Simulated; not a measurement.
# Ir (Fm-3m, 1 atom in the cell): phonon inputs changed, part 2 of 2

Which inputs matter for the phonons of Ir (Fm-3m, 1 atom in the cell), and which break the run?

DFT PBEsol, scalar-relativistic, plane waves, PAW; PAW set soft_1.

So far, highest frequency on the path or at a solved wavevector (cm⁻¹): step 2 (phonons on a q mesh) 204.

The database entry behind the starting cell differs from later determinations by our own check (0.1 to 0.3 % short, probably kX units), so it need not match the best structure at ambient conditions.

### 4. Test: Methfessel-Paxton smearing 0.05 eV

The change under test: Methfessel-Paxton smearing 0.05 eV. Smearing changes how the states near the Fermi level or the gap screen a displacement. Against the base run the input also has a 2×2×2 q mesh.

File input.yaml:

```yaml
crystal:
  lattice:
    - [0.0, 1.9147623234, 1.9147623234]
    - [1.9147623234, 0.0, 1.9147623234]
    - [1.9147623234, 1.9147623234, 0.0]
  atoms:
    - { symbol: Ir, position: [0.0, 0.0, 0.0] }
kpoints:
  mp_grid: { grid: [20, 20, 20] }
hamiltonian:
  xc: pbesol
  pseudopotentials: { kind: paw, paw: { folder: soft_1 }, xc_functional: pbe }
scf:
  occupations: { method: methfessel_paxton, width: 0.05 }
output:
  eigenvalues: true
phonons:
  method: dfpt
  qmesh: [2, 2, 2]
  temperatures: { t_max: 1000, t_step: 50 }
  qpath:
    path:
      - [[0.0, 0.0, 0.0], [0.5, 0.0, 0.5], [0.625, 0.25, 0.625]]
      - [[0.375, 0.375, 0.75], [0.0, 0.0, 0.0], [0.5, 0.5, 0.5], [0.5, 0.25, 0.75], [0.5, 0.0, 0.5]]
    npoints: 10
```

On the command line:

```console
dft run input.yaml --threads 4 --pin off --max-ram 10240MiB --backend cpu --events-out ev --progress --plain --runs-dir out
```

Numbers of over 12 decimals in the logs are rounded to 6 here.

Output:

```text
[...]
Crystal: 1 atoms, lattice volume = 14.040 Å³
Basis set: ecut = 420 eV, 283 PW (Γ), exchange–correlation on 40×40×40 points (8 copies of the dense FFT grid, shifted against one another)
Bands: 13, of which v1, the nominal top of the filled ones, is band 9 counted from 1 (8 counted from 0)
Symmetry: 48 space group operations
k-points: 256 of 8000
[...]
SCF iter   1: F=—  HF=-11800.556973 eV  |F-HF|=—  |Δ(HF+E_count)|=         —  Δρ=5.29e-2  dr2=2.95e-1  ethr=3.10e-3  ⟨swp⟩=5.1  Hψ=17336  notcnv=0
[...]
SCF iter   7: F=-11800.449470 eV  HF=-11800.449470 eV  |F-HF|=3.64e-12  |Δ(HF+E_count)|=  8.73e-11  S|Δr|=    0.00e0  Δρ=1.87e-7  dr2=1.69e-12  ethr=1.00e-12  ⟨swp⟩=7.1  Hψ=14596  notcnv=0
SCF 1 converged in 7 iterations: F = -11800.449470 eV  dr2 = 1.69e-12
[...]
NSCF: frozen V_eff on 256 k-points
[...]
SCF converged after 7 iterations
[...]
Free energy (F): -11800.449470 eV
[...]
Internal energy: -11800.449420 eV  (E = F + TS)
E sigma→0 (E₀):  -11800.449458 eV
Entropy (-TS):   -0.000050 eV (-0.050 meV/atom)
Fermi energy:    25.834958 eV
[...]
--- Band table (eV; the first three rows and the last of 256) ---
  k-point 0: bands = [... 5 lower, 21.9238, 21.9238, 21.9238, 24.6739, 24.6739, 39.4287, 44.9647, 44.9647]
  k-point 1: bands = [... 5 lower, 21.8618, 21.9733, 21.9733, 24.6406, 24.6406, 39.6264, 44.4221, 45.1536]
  k-point 2: bands = [... 5 lower, 21.6975, 22.1067, 22.1067, 24.5620, 24.5620, 40.1804, 43.2632, 45.7078]
  k-point 255: bands = [... 5 lower, 20.9189, 20.9189, 24.0329, 27.3942, 34.0373, 34.9241, 34.9241, 39.2329]
[...]
ASR residual: 8.166e-5 → 0.000e0 eV/Å²; symmetrization residual: 1.637e-11 eV/Å²
  ASR residual per site (eV/Å²): 8.17e-5
  Γ frequencies (cm⁻¹): 0.00 0.00 0.00
--- Phonons (arbitrary-q DFPT): 3 irreducible q on the 2×2×2 mesh ---
[...]
interpolated dispersion: 62 rows × 3 modes
[...]
```

It took 18 s on 4 threads of Arm Neoverse V2, shared host; peak memory 1.1 GiB.

Numbers from this step:

```yaml
sum_rule_residual_before_enforcement: 8.17e-5 eV/Å²
highest_frequency_on_the_path_or_at_a_solved_wavevector: 204.8 cm⁻¹
mean_frequency: 144.9 cm⁻¹
lowest_mode_on_the_q_mesh_acoustic_modes_at_gamma_apart: 118.4 cm⁻¹
```

Frequencies (cm⁻¹) solved at each irreducible wavevector; negative means imaginary. Frequencies by wavevector, by row:

```csv
q in reciprocal lattice units,star,mode 1,mode 2,mode 3
0 0 0,1,0,0,0
0 0 -0.5,4,118.4,118.4,204.8
0 -0.5 -0.5,3,149,149,199.9
```

With Methfessel-Paxton smearing 0.05 eV the modes at the wavevectors that both meshes hold move by up to 2.0 cm⁻¹.

### 5. Test: shifted k mesh

The change under test: shifted k mesh. A shifted mesh samples other points and can lower the symmetry. Against the base run the input also has a 2×2×2 q mesh.

Edit input.yaml of step 4 so:

```diff
@@ -8,3 +8,3 @@
 kpoints:
-  mp_grid: { grid: [20, 20, 20] }
+  mp_grid: { grid: [20, 20, 20], shift: [0.5, 0.5, 0.5] }
 hamiltonian:
@@ -13,3 +13,3 @@
 scf:
-  occupations: { method: methfessel_paxton, width: 0.05 }
+  occupations: { method: methfessel_paxton, width: 0.2 }
 output:
```

Output:

```text
Warning: crystal.symmetry: narrowed to the stabiliser of the k-point mesh — unitary ops 48 → 12; excluded 36 operations that carry a point of the 20×20×20 mesh (shift [0.5, 0.5, 0.5]) off the mesh (the run samples exactly the mesh kpoints.mp_grid names, as under crystal.symmetry.detect: false, and its converged state has the mesh's symmetry, not the crystal's; ε∞, the Born charges and the force constants of a linear  [...]
[...]
Crystal: 1 atoms, lattice volume = 14.040 Å³
Basis set: ecut = 420 eV, 283 PW (Γ), exchange–correlation on 40×40×40 points (8 copies of the dense FFT grid, shifted against one another)
Bands: 13, of which v1, the nominal top of the filled ones, is band 9 counted from 1 (8 counted from 0)
Symmetry: 12 space group operations
k-points: 770 of 8000
[...]
SCF iter   1: F=—  HF=-11800.551141 eV  |F-HF|=—  |Δ(HF+E_count)|=         —  Δρ=5.28e-2  dr2=2.92e-1  ethr=3.10e-3  ⟨swp⟩=5.0  Hψ=49633  notcnv=0
[...]
SCF iter   8: F=-11800.444449 eV  HF=-11800.444449 eV  |F-HF|=0.00e0  |Δ(HF+E_count)|=  2.36e-11  S|Δr|=    0.00e0  Δρ=1.36e-7  dr2=4.62e-13  ethr=1.00e-12  ⟨swp⟩=5.6  Hψ=38491  notcnv=0
the search or the solves at the SCF's close seem to have found levels that the self-consistency loop had missed (the run counts 1). By its estimate they hold under 1e-12 electrons; where the run keeps them, the occupations were computed again with them
SCF 1 converged in 8 iterations: F = -11800.444449 eV  dr2 = 4.62e-13
[...]
SCF converged after 8 iterations
[...]
Free energy (F): -11800.444449 eV
[...]
Internal energy: -11800.445099 eV  (E = F + TS)
E sigma→0 (E₀):  -11800.444612 eV
Entropy (-TS):   0.000650 eV (0.650 meV/atom)
Fermi energy:    25.863577 eV
Step filling:    the computed levels leave a gap of 0.0008 eV = 0.0 smearing widths at the electron count; against every level under it full and every level over it empty, smearing changes F+E_penalty+E_count by +0.410 meV and its σ→0 estimate by +0.247 meV
[...]
--- Band table (eV; the first three rows and the last of 770) ---
  k-point 0: bands = [... 5 lower, 21.9074, 21.9392, 21.9392, 24.6676, 24.6676, 39.4780, 44.8209, 45.0100]
  k-point 1: bands = [... 5 lower, 21.8204, 21.9970, 22.0175, 24.5789, 24.6703, 39.7390, 44.2146, 45.1120]
  k-point 2: bands = [... 5 lower, 21.6431, 22.1385, 22.1649, 24.4538, 24.6361, 40.3408, 43.0489, 45.6236]
  k-point 769: bands = [... 5 lower, 21.7379, 21.9058, 24.5766, 26.7554, 27.3432, 33.1590, 39.2902, 44.7604]
[...]
ASR residual: 5.286e-5 → 0.000e0 eV/Å²; symmetrization residual: 5.000e-13 eV/Å²
  The mean over the crystal's operations that its state keeps, some of which do not keep the k mesh, moved the zone centre's force constants by up to 0.000e0 eV/Å²
  ASR residual per site (eV/Å²): 5.29e-5
  Γ frequencies (cm⁻¹): 0.00 0.00 0.00
--- Phonons (arbitrary-q DFPT): 4 irreducible q on the 2×2×2 mesh ---
[...]
interpolated dispersion: 62 rows × 3 modes
[...]
```

Run time: 61 s. Hardware: 4 threads; peak memory 2 GiB.

This step gave:

```yaml
sum_rule_residual_before_enforcement: 5.29e-5 eV/Å²
highest_frequency_on_the_path_or_at_a_solved_wavevector: 202.1 cm⁻¹
mean_frequency: 142.5 cm⁻¹
lowest_mode_on_the_q_mesh_acoustic_modes_at_gamma_apart: 115.8 cm⁻¹
```

Frequencies (cm⁻¹) solved at each irreducible wavevector; negative means imaginary. Frequencies by wavevector, by row:

```csv
q in reciprocal lattice units,star,mode 1,mode 2,mode 3
0 0 0,1,0,0,0
0 0 -0.5,3,115.8,115.8,202.1
0 -0.5 -0.5,3,149.1,149.1,192.8
-0.5 -0.5 -0.5,1,115.8,115.8,202.1
```

With shifted k mesh the modes at the wavevectors that both meshes hold move by up to 5.1 cm⁻¹.

### 6. Outcome

```yaml
highest_frequency_base_4x4x4: 204 cm⁻¹
highest_frequency_methfessel_paxton_smearing_0p05_ev_2x2x2: 205 cm⁻¹
highest_frequency_shifted_k_mesh_2x2x2: 202 cm⁻¹
```

**Reading.** Of the tests that ran, the largest move (5.1 cm⁻¹) comes with shifted k mesh. With three SCF iterations the run did not converge: too few SCF iterations. With Methfessel-Paxton smearing 0.05 eV the modes at the wavevectors that both meshes hold move by up to 2.0 cm⁻¹. With shifted k mesh the modes at the wavevectors that both meshes hold move by up to 5.1 cm⁻¹. With no gap, or one that is small against the smearing, the frequencies hang on the k mesh and the smearing, most of all near Kohn anomalies. Spin-orbit coupling is left out, which can matter for the heavy elements here. The PAW files were made for PBE and serve the other functionals too. These are harmonic frequencies at zero temperature: anharmonic shifts, linewidths and thermal expansion are left out.

[Logs are printed without paths, hosts, clocks, repeated set-up lines and the standing remarks that a program may print on its own settings, such as how far it seeks lower states.]

[Hosts, paths, dates, database ids (printed as entryN), source tags and the programs' standing remarks are cut or masked in the printed files.]
